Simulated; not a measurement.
# AlN: the band gap under zero-point and thermal motion

Wanted: the zero-point renormalisation and temperature dependence of the gap of AlN.

Method: DFT LDA, scalar-relativistic, plane waves, PAW.

Experimental background.

“Electronic structure and chemical bonding anisotropy investigation of wurtzite AlN” (2011, arxiv:1112.6088) quotes from earlier work for AlN, wurtzite (literature value): bulk modulus (bulk modulus, reported experimental value) 207.9 GPa [Literature experimental value cited in the paper's theory part].

For AlN, wurtzite (m-face PVT-grown bulk crystal, 300 K), “Structural, Surface and Optical Studies of m- and c-Face AlN Crystals Grown by Physical Vapor Transport Method” (2023, pmc:10004678) gives, by micro-Raman, 532 nm excitation: Raman mode (E2(low)) about 247.6 cm⁻¹; Raman mode (A1(TO)) about 610.4 cm⁻¹ [m-face sample; 325 nm excitation gives 609.2 cm-1]; Raman mode (E2(high)) about 656.1 cm⁻¹ [stress-sensitive mode; residual stress in the crystal is evaluated from it]; Raman mode (E1(TO)) about 669.1 cm⁻¹.

The database entry behind the starting cell differs from later determinations by our own check (inner coordinate u about 0.002 short), so it need not match the best structure at ambient conditions.

## (1) The structure

It takes space group P6_3mc (No. 186, hexagonal). Conventional cell: a = 3.113 Å, b = 3.113 Å, c = 4.981 Å, α = 90.00°, β = 90.00°, γ = 120.00°. Nearest to Al lie 4 N at 1.89 Å. Nearest to N lie 4 Al at 1.89 Å. Farther neighbours and most contacts between anions are not listed.

## (2) Run at the given cell

The cell keeps its given size, so that the results do not carry the functional's error in volume. The ions relax in it.

input.yaml reads:

```yaml
crystal:
  lattice:
    - [3.113, 0.0, 0.0]
    - [-1.5565, 2.695937, 0.0]
    - [0.0, 0.0, 4.981]
  atoms:
    - { symbol: Al, position: [0.333333, 0.666667, 0.0] }
    - { symbol: Al, position: [0.666667, 0.333333, 0.5] }
    - { symbol: "N", position: [0.333333, 0.666667, 0.38] }
    - { symbol: "N", position: [0.666667, 0.333333, 0.88] }
kpoints:
  mp_grid: { grid: [9, 9, 6] }
hamiltonian:
  xc: lda
scf:
  occupations: { method: gaussian, width: 0.02 }
output:
  forces: true
  stress: true
  eigenvalues: true
  populations: true
  write_density: true
  write_potential: true
  elf: true
  volumetric_format: npy
relax:
  adjacent_minimum: "off"
  f_tol: 0.001
  max_steps: 60
```

Started as:

```
> dft run input.yaml --threads 8 --pin off --max-ram 16384MiB --backend cpu --events-out ev --progress --plain --runs-dir out
```

Numbers of over 12 decimals in the logs are rounded to 6 here.

What it wrote:

```text
Warning: the atoms were moved onto the symmetric positions of the space group found under crystal.symmetry.tolerance 1.0e-5 (fractional; no operation is sought that the atoms, as they stand in a round, miss by more than twice it, and no atom is moved by as much as it), and the run uses the moved positions. Before a round's move an operation carried an atom to 3.11e-6 Å from where it should land, the largest such dist [...]
Warning: output.stress: scf.convergence.dr2_threshold = 1e-9 eV (the default of a walk held to its f_tol) is looser than the 4e-10 eV advised for a printed stress (1e-10 eV for each atom of the cell: 4). What an SCF threshold leaves in a stress goes as its square root, and in the free energy as the threshold itself, and one threshold admits the most on a small cell: [figures from the program's tests cut] Every solve  [...]
Engine: dft, aarch64-unknown-linux-gnu
Pseudopotentials: kind: paw
Pseudopotential: Al, paw, valence charge 3, recommended cutoff 420 eV (normal), Al.paw
Pseudopotential: N, paw, valence charge 5, recommended cutoff 420 eV (normal), N.paw
Functional definition: SPW92
  exchange = slater_x
  correlation = pw_c
Crystal: 4 atoms, lattice volume = 41.803 Å³
Basis set: ecut = 420 eV, 809 PW (Γ)
Bands: 12, of which v1, the nominal top of the filled ones, is band 8 counted from 1 (7 counted from 0)
Symmetry: 12 space group operations
Space group: P63mc (ITA 186), of the structure as read, at distance tolerance 3.5e-5 Å
k-points: 48 of 486 (time reversal used)
Non-local potential: Al, projectors of the file, l = 0: 2, l = 1: 2, l = 2: 1
Non-local potential: N, projectors of the file, l = 0: 2, l = 1: 2, l = 2: 1
PAW form: soft (Blöchl's): semilocal exchange-correlation on the pseudo side does not see the compensation charge
PAW frozen core: Al, regenerated for the run's functional, and the local potential with it (the file was generated under x = pbe(κ = 0.804, μ = 0.219515), c = pbe(β = 0.066725))
PAW frozen core: N, regenerated for the run's functional, and the local potential with it (the file was generated under x = pbe(κ = 0.804, μ = 0.219515), c = pbe(β = 0.066725))
PAW one-centre angular grid: Al, 110 points (default); XC on 64 Gauss nodes
PAW one-centre angular grid: N, 110 points (default); XC on 64 Gauss nodes
Initial density: superposition of atomic densities (neutral atoms: chi_scale 0, normalization atom), corrected by the library's trained network
Initial wavefunctions: pseudopotential atomic-orbital guess
Functional: x = slater, c = lda
SCF iter   1: F=—  HF=-1779.711591 eV  |F-HF|=—  |Δ(HF+E_count)|=         —  Δρ=9.31e-3  dr2=4.17e-2  ethr=1.77e-3  ⟨swp⟩=6.2  Hψ=3962  notcnv=0
preconditioner: auto → none  [insulator: Δε(μ)=4.162 eV  Ē_g=12.894 eV  σ=0.020 eV  W_gap=1.00  n_scr=2 (ndim 8)  ℏωp=23.0 eV  f_vac=0.000  D(μ)=0.00/eV (n_scr^D=0)  ε∞_Penn≈4.2]
SCF iter   2: F=—  HF=-1779.699318 eV  |F-HF|=—  |Δ(HF+E_count)|=   1.23e-2  Δρ=2.49e-3  dr2=1.40e-3  ethr=2.61e-4  ⟨swp⟩=3.0  Hψ=1391  notcnv=0
SCF iter   3: F=—  HF=-1779.698781 eV  |F-HF|=—  |Δ(HF+E_count)|=   5.37e-4  Δρ=8.47e-4  dr2=1.32e-4  ethr=8.73e-6  ⟨swp⟩=1.5  Hψ=668  notcnv=0
SCF iter   4: F=—  HF=-1779.698723 eV  |F-HF|=—  |Δ(HF+E_count)|=   5.78e-5  Δρ=2.55e-5  dr2=1.31e-7  ethr=8.26e-7  ⟨swp⟩=2.0  Hψ=905  notcnv=0
SCF iter   5: F=—  HF=-1779.698723 eV  |F-HF|=—  |Δ(HF+E_count)|=   1.78e-7  Δρ=5.82e-6  dr2=9.12e-9  ethr=8.16e-10  ⟨swp⟩=2.0  Hψ=960  notcnv=0
SCF iter   6: F=-1779.698723 eV  HF=-1779.698723 eV  |F-HF|=2.34e-11  |Δ(HF+E_count)|=   2.73e-9  Δρ=6.51e-7  dr2=9.72e-11  ethr=5.70e-11  ⟨swp⟩=4.6  Hψ=2893  notcnv=0
SCF 1 converged in 6 iterations: F = -1779.698723 eV  dr2 = 9.72e-11
  greatest PAW one-centre occupation: 0.780 electrons in one spin orbital (limit 2), on the N atom at site 2 (counted from 0), in its partial waves of l = 0
relax step   1: F+E_penalty+E_count = -1779.69872320 eV  Δ(F+E_penalty+E_count) = +0.000e0 eV  max|allowed force component| = 1.166e-1 eV/Å  Δτ_max = 0.0000 Å  (6 SCF iters, accepted)
Initial density: handed on by an earlier stage of this run
Initial wavefunctions: those handed on with the density
iter 1 solved again at ethr=1.45e-7 eV; its pass at ethr=3.10e-3 eV (dr2=2.32e-5 eV) is discarded
SCF iter   1: F=—  HF=-1779.699214 eV  |F-HF|=—  |Δ(HF+E_count)|=         —  Δρ=2.44e-4  dr2=2.44e-5  ethr=1.45e-7  ⟨swp⟩=1.0  Hψ=2355  notcnv=0
preconditioner: auto → none  [insulator: Δε(μ)=4.231 eV  Ē_g=12.965 eV  σ=0.020 eV  W_gap=1.00  n_scr=2 (ndim 8)  ℏωp=23.0 eV  f_vac=0.000  D(μ)=0.00/eV (n_scr^D=0)  ε∞_Penn≈4.1]
SCF iter   2: F=—  HF=-1779.699204 eV  |F-HF|=—  |Δ(HF+E_count)|=   1.03e-5  Δρ=7.59e-5  dr2=1.88e-6  ethr=1.45e-7  ⟨swp⟩=2.5  Hψ=934  notcnv=0
iter 3 did not close the SCF: its close was put off for the readings that it lacked (scf_convergence_deferred on its scf_iter line)
SCF iter   3: F=-1779.699203 eV  HF=-1779.699203 eV  |F-HF|=6.10e-9  |Δ(HF+E_count)|=   6.81e-7  Δρ=1.52e-5  dr2=3.84e-8  ethr=1.18e-8  ⟨swp⟩=2.8  Hψ=920  notcnv=0
iter 4 did not close the SCF: its close was put off for the readings that it lacked (scf_convergence_deferred on its scf_iter line)
SCF iter   4: F=-1779.699203 eV  HF=-1779.699203 eV  |F-HF|=4.46e-11  |Δ(HF+E_count)|=   4.80e-9  Δρ=9.19e-7  dr2=1.49e-10  ethr=2.40e-10  ⟨swp⟩=1.1  Hψ=608  notcnv=0
iter 5 did not close the SCF: its close was put off for the readings that it lacked (scf_convergence_deferred on its scf_iter line)
SCF iter   5: F=-1779.699203 eV  HF=-1779.699203 eV  |F-HF|=2.23e-11  |Δ(HF+E_count)|=  2.27e-12  Δρ=2.84e-7  dr2=2.71e-11  ethr=1.00e-12  ⟨swp⟩=2.0  Hψ=953  notcnv=0
SCF iter   6: F=-1779.699203 eV  HF=-1779.699203 eV  |F-HF|=2.27e-13  |Δ(HF+E_count)|=  7.73e-12  Δρ=3.04e-8  dr2=1.89e-13  ethr=1.00e-12  ⟨swp⟩=4.0  Hψ=2394  notcnv=0
SCF 2 converged in 6 iterations: F = -1779.699203 eV  dr2 = 1.89e-13
  greatest PAW one-centre occupation: 0.780 electrons in one spin orbital (limit 2), on the N atom at site 3 (counted from 0), in its partial waves of l = 0
relax step   2: F+E_penalty+E_count = -1779.69920328 eV  Δ(F+E_penalty+E_count) = -4.801e-4 eV  max|allowed force component| = 8.636e-2 eV/Å  Δτ_max = 0.0012 Å  (6 SCF iters, dr2 threshold 8.50e-7 eV, accepted)
SCF iter   1: F=—  HF=-1779.699885 eV  |F-HF|=—  |Δ(HF+E_count)|=         —  Δρ=6.93e-4  dr2=1.97e-4  ethr=1.25e-5  ⟨swp⟩=2.5  Hψ=1947  notcnv=0
preconditioner: auto → none  [insulator: Δε(μ)=4.208 eV  Ē_g=12.966 eV  σ=0.020 eV  W_gap=1.00  n_scr=2 (ndim 8)  ℏωp=23.0 eV  f_vac=0.000  D(μ)=0.00/eV (n_scr^D=0)  ε∞_Penn≈4.1]
SCF iter   2: F=—  HF=-1779.699803 eV  |F-HF|=—  |Δ(HF+E_count)|=   8.19e-5  Δρ=2.16e-4  dr2=1.53e-5  ethr=1.23e-6  ⟨swp⟩=2.0  Hψ=1248  notcnv=0
iter 3 did not close the SCF: its close was put off for the readings that it lacked (scf_convergence_deferred on its scf_iter line)
SCF iter   3: F=-1779.699797 eV  HF=-1779.699797 eV  |F-HF|=5.03e-8  |Δ(HF+E_count)|=   5.54e-6  Δρ=4.35e-5  dr2=3.14e-7  ethr=9.59e-8  ⟨swp⟩=2.8  Hψ=933  notcnv=0
iter 4 did not close the SCF: its close was put off for the readings that it lacked (scf_convergence_deferred on its scf_iter line)
SCF iter   4: F=-1779.699797 eV  HF=-1779.699797 eV  |F-HF|=3.83e-10  |Δ(HF+E_count)|=   4.00e-8  Δρ=2.64e-6  dr2=1.24e-9  ethr=1.97e-9  ⟨swp⟩=1.1  Hψ=595  notcnv=0
iter 5 did not close the SCF: its close was put off for the readings that it lacked (scf_convergence_deferred on its scf_iter line)
SCF iter   5: F=-1779.699797 eV  HF=-1779.699797 eV  |F-HF|=2.00e-10  |Δ(HF+E_count)|=  1.40e-10  Δρ=8.39e-7  dr2=2.40e-10  ethr=7.78e-12  ⟨swp⟩=2.0  Hψ=956  notcnv=0
SCF iter   6: F=-1779.699797 eV  HF=-1779.699797 eV  |F-HF|=1.14e-12  |Δ(HF+E_count)|=  7.12e-11  Δρ=8.36e-8  dr2=1.55e-12  ethr=1.50e-12  ⟨swp⟩=3.9  Hψ=2616  notcnv=0
SCF 3 converged in 6 iterations: F = -1779.699797 eV  dr2 = 1.55e-12
relax step   3: F+E_penalty+E_count = -1779.69979729 eV  Δ(F+E_penalty+E_count) = -5.940e-4 eV  max|allowed force component| = 1.977e-3 eV/Å  Δτ_max = 0.0034 Å  (6 SCF iters, dr2 threshold 4.66e-7 eV, accepted)
[...]
relax step   4: F+E_penalty+E_count = -1779.69979729 eV  Δ(F+E_penalty+E_count) = -9.095e-13 eV  max|allowed force component| = 1.978e-3 eV/Å  Δτ_max = 0.0000 Å  (6 SCF iters, accepted)
SCF iter   1: F=—  HF=-1779.699798 eV  |F-HF|=—  |Δ(HF+E_count)|=         —  Δρ=1.69e-5  dr2=1.16e-7  ethr=7.20e-9  ⟨swp⟩=2.0  Hψ=1729  notcnv=0
SCF iter   2: F=—  HF=-1779.699798 eV  |F-HF|=—  |Δ(HF+E_count)|=   4.69e-8  Δρ=5.21e-6  dr2=8.64e-9  ethr=7.27e-10  ⟨swp⟩=2.3  Hψ=1251  notcnv=0
iter 3 did not close the SCF: its close was put off for the readings that it lacked (scf_convergence_deferred on its scf_iter line)
SCF iter   3: F=-1779.699798 eV  HF=-1779.699798 eV  |F-HF|=3.30e-11  |Δ(HF+E_count)|=   3.04e-9  Δρ=1.10e-6  dr2=2.07e-10  ethr=5.40e-11  ⟨swp⟩=2.5  Hψ=936  notcnv=0
iter 4 did not close the SCF: its close was put off for the readings that it lacked (scf_convergence_deferred on its scf_iter line)
SCF iter   4: F=-1779.699798 eV  HF=-1779.699798 eV  |F-HF|=6.82e-13  |Δ(HF+E_count)|=  2.91e-11  Δρ=6.14e-8  dr2=6.50e-13  ethr=1.29e-12  ⟨swp⟩=1.0  Hψ=576  notcnv=0
iter 5 did not close the SCF: its close was put off for the readings that it lacked (scf_convergence_deferred on its scf_iter line)
SCF iter   5: F=-1779.699798 eV  HF=-1779.699798 eV  |F-HF|=4.55e-13  |Δ(HF+E_count)|=  2.27e-13  Δρ=1.17e-8  dr2=3.82e-14  ethr=1.00e-12  ⟨swp⟩=1.0  Hψ=576  notcnv=0
iter 6 did not close the SCF: its close was put off for the readings that it lacked (scf_convergence_deferred on its scf_iter line)
SCF iter   6: F=-1779.699798 eV  HF=-1779.699798 eV  |F-HF|=2.27e-13  |Δ(HF+E_count)|=  4.55e-13  Δρ=3.49e-9  dr2=2.09e-15  ethr=1.00e-12  ⟨swp⟩=1.0  Hψ=576  notcnv=0
SCF iter   7: F=-1779.699798 eV  HF=-1779.699798 eV  |F-HF|=4.55e-13  |Δ(HF+E_count)|=    0.00e0  Δρ=4.26e-10  dr2=3.21e-17  ethr=1.00e-12  ⟨swp⟩=2.0  Hψ=1679  notcnv=0
SCF 5 converged in 7 iterations: F = -1779.699798 eV  dr2 = 3.21e-17
relax step   5: F+E_penalty+E_count = -1779.69979761 eV  Δ(F+E_penalty+E_count) = -3.198e-7 eV  max|allowed force component| = 2.176e-5 eV/Å  Δτ_max = 0.0001 Å  (7 SCF iters, accepted)
SCF converged after 7 iterations
Free energy (F): -1779.699798 eV
Harris-Foulkes:  -1779.699798 eV  (|F-HF|=4.55e-13)
Internal energy: -1779.699798 eV  (E = F + TS)
E sigma→0 (E₀):  -1779.699798 eV
Fermi energy:    8.957650 eV
--- Per-component energies (eV) ---
  E_band       = 26.249530
  E_kinetic    = 317.461220
  E_local      = -449.482659  (includes V_loc(G=0)·N_el)
  E_nonlocal   = 114.799006
  E_hartree    = 153.835065
  E_xc         = -201.051201
  E_vxc        = -215.004348  (∫ρ·V_xc dr)
  E_paw        = -1123.863943  (= ΣΔE_a)
  E_vpaw       = -49.194000  (= ΣTr[D̂ρ^β])
  E_aug_tail   = 0.000181  (compensation charges beyond the density's cutoff)
  E_ewald      = -591.668988
  E_core_change = 0.271521  (= ΣΔE_core)
  E_smearing   = -0.000000  (= −TS)
  E_closure    = -0.000000  (closes the sum)
  Σ components = -1779.699798   (vs F -1779.699798, Δ=0.00e0)
--- Forces (eV/Å), atoms counted from 1 ---
  atom   1  Al    -0.00000000    -0.00000000     0.00002097
  atom   2  Al     0.00000000     0.00000000     0.00002097
  atom   3  N     -0.00000000     0.00000000    -0.00002255
  atom   4  N      0.00000000    -0.00000000    -0.00002255
  max |Σ_I F_I| component: 3.16e-6 eV/Å
--- Stress (GPa, compression-positive) ---
       -4.847951       0.000000       0.000000
        0.000000      -4.847951       0.000000
        0.000000       0.000000      -4.372725
  P = ⅓ Tr σ = -4.6895 GPa (-46.895 kbar)
--- Band table (eV; the first three rows and the last of 48) ---
  k-point 0: bands = [... 4 lower, 5.9764, 6.6310, 6.6310, 6.8522, 11.0631, 13.3840, 17.3212, 17.7949]
  k-point 1: bands = [... 4 lower, 6.0183, 6.2543, 6.5844, 6.5844, 11.5458, 13.4571, 17.1440, 17.7652]
  k-point 2: bands = [... 4 lower, 6.1328, 6.1328, 6.4597, 6.4597, 12.4764, 13.5409, 16.8516, 17.8059]
  k-point 47: bands = [... 4 lower, 2.9548, 2.9548, 6.0510, 6.0510, 14.1383, 14.1383, 14.5513, 14.5513]
--- Relaxed structure (5 steps of the walk, 5 accepted, 0 SCFs on fresh bases) ---
  F+E_penalty+E_count = -1779.69979761 eV   max|allowed force component| = 2.176e-5 eV/Å
  atoms:
    - { symbol: Al, position: [0.333333, 0.666667, -0.000933049] }
    - { symbol: Al, position: [0.666667, 0.333333, 0.499067] }
    - { symbol: N, position: [0.333333, 0.666667, 0.380933] }
    - { symbol: N, position: [0.666667, 0.333333, 0.880933] }
--- Löwdin populations: 4 sites ---
  site symbol       q [e]
     0     Al      1.9326
     1     Al      1.9326
     2      N      6.0035
     3      N      6.0035
  spilling = 0.007985 (of n_electrons = 16.000000)
```

Elapsed: 2.1 s, on 8 threads of Arm Neoverse V2, shared host; peak memory 0.36 GiB.

Relaxation path:

```tsv
step	energy less that of the first step (eV)	largest force component (eV/Å)
1	0.0000	0.1166
2	-0.0005	0.0864
3	-0.0011	0.0020
4	-0.0011	0.0020
5	-0.0011	0.0000
```

The run keeps the 12 symmetry operations that it works with, so distortions that break them were not tested.

This step gave:

```
free energy                         : -1779.6998 eV
pressure                            : -4.690 GPa
energy per atom                     : -444.9249 eV
volume per atom                     : 10.45 Å³/atom
VBM k                               : 0, 0, 0
CBM k                               : 0, 0, 0
gap on the ground-state mesh        : 4.211 eV
direct gap on the ground-state mesh : 4.211 eV
```

ELF in the ac plane at fractional y = 0.333, with atoms of Al and N within 0.2 Å of it. It is the smooth field of the valence electrons, not physical close to the nuclei.

Ten even steps from '0' (0.00) to '9' (0.87):
```
8521379998768999
8522479996325899
8522479985103899
7421368986325898
6311257898778998
5211146899999987
3100125789999985
2100013579999863
1111112346776532
2222221111001111
3444443100000002
6666665200000014
7877887400000026
8888887510000047
8888887630000157
7888877531000257
6777776532101246
5666654321111234
4556543211000112
2344432110000011
1223211111111111
1111111223333321
2111123566666654
5211246788888887
7411368999889998
```
Columns run along a (3.1 Å), rows up along c (5.0 Å). Atoms in or near the plane, at fractional coordinates: Al at (0.67, 0.50), N at (0.67, 0.88).

Electrostatic potential energy in the ac plane at fractional y = 0.333, with atoms of Al and N within 0.2 Å of it. With pseudopotentials it is smooth inside the atoms' cores, unlike the true potential.

Ten even steps from '_' (-40 eV) to '@' (10 eV):
```
%%%%######%%%%%%**::____..++%%@@
%%%%%%%%%%%%@@##--________::**@@
@@@@%%%%%%@@@@##--________..**@@
@@@@@@@@@@@@@@%%==________::##@@
@@@@@@@@@@@@@@@@**--____::++%%@@
@@@@@@@@@@@@@@@@%%##++++**%%@@@@
@@@@@@@@@@@@@@@@@@%%%%%%%%@@@@@@
@@@@@@@@@@@@@@@@%%########%%@@@@
@@@@@@@@@@@@@@%%##**********##%%
@@@@@@@@@@@@%%##**********++**%%
%%@@@@@@@@@@##****##%%%%##****##
%%@@@@@@@@%%##****##@@@@%%**++**
%%@@@@@@@@%%##****%%@@@@%%**++**
%%@@@@@@@@@@##****##%%%%##****##
@@@@@@@@@@@@%%##**********++**%%
@@@@@@@@@@@@@@%%##**++++****##%%
@@@@@@@@@@@@@@@@%%########%%%%@@
@@@@@@@@@@@@@@@@@@%%%%%%%%@@@@@@
@@@@@@@@@@@@@@@@@@@@@@@@@@@@@@@@
@@@@@@@@@@@@@@@@@@@@@@@@@@@@@@@@
@@@@@@@@@@@@@@@@@@@@@@@@@@@@@@@@
@@%%%%%%%%@@@@@@@@@@@@@@@@@@@@@@
%%%%%%##%%%%@@@@@@@@@@@@@@@@@@@@
%%########%%%%@@@@@@@@@@@@@@@@@@
%%########%%%%@@%%##++++**%%@@@@
```
Columns run along a (3.1 Å; values clipped at the 3rd and 97th percentile), rows up along c (5.0 Å). Atoms in or near the plane, at fractional coordinates: Al at (0.67, 0.50), N at (0.67, 0.88).

Valence density in the ac plane at fractional y = 0.333, with atoms of Al and N within 0.2 Å of it. It is the smooth field of the valence electrons, not physical close to the nuclei.

Ten even steps from '0' (0.1 e/Å³) to '9' (3.6 e/Å³):
```
0000001235776421
1000001258999631
0000001359999731
0000001258998631
0000000135786421
0000000123443210
0000000011222100
0000000001111000
0000000000000000
0000000000000000
0000000000000000
0000000000000000
0000000000000000
0111110000000000
1111110000000000
0111110000000000
0011000000000000
0000000000000000
0000000000000000
0000000000000000
0000000000000000
0000000000000000
0000000000000000
0000000011111100
0000000123443211
```
Columns run along a (3.1 Å), rows up along c (5.0 Å). Atoms in or near the plane, at fractional coordinates: Al at (0.67, 0.50), N at (0.67, 0.88).

(Part 1 of 6 ends here.)

[Launcher and loader lines and one remark on files are left out of these logs.]

[Logs are printed without paths, hosts, clocks, repeated set-up lines and the standing remarks that a program may print on its own settings, such as how far it seeks lower states.]

[Hosts, paths, dates, database ids (printed as entryN), source tags and the programs' standing remarks are cut or masked in the printed files.]
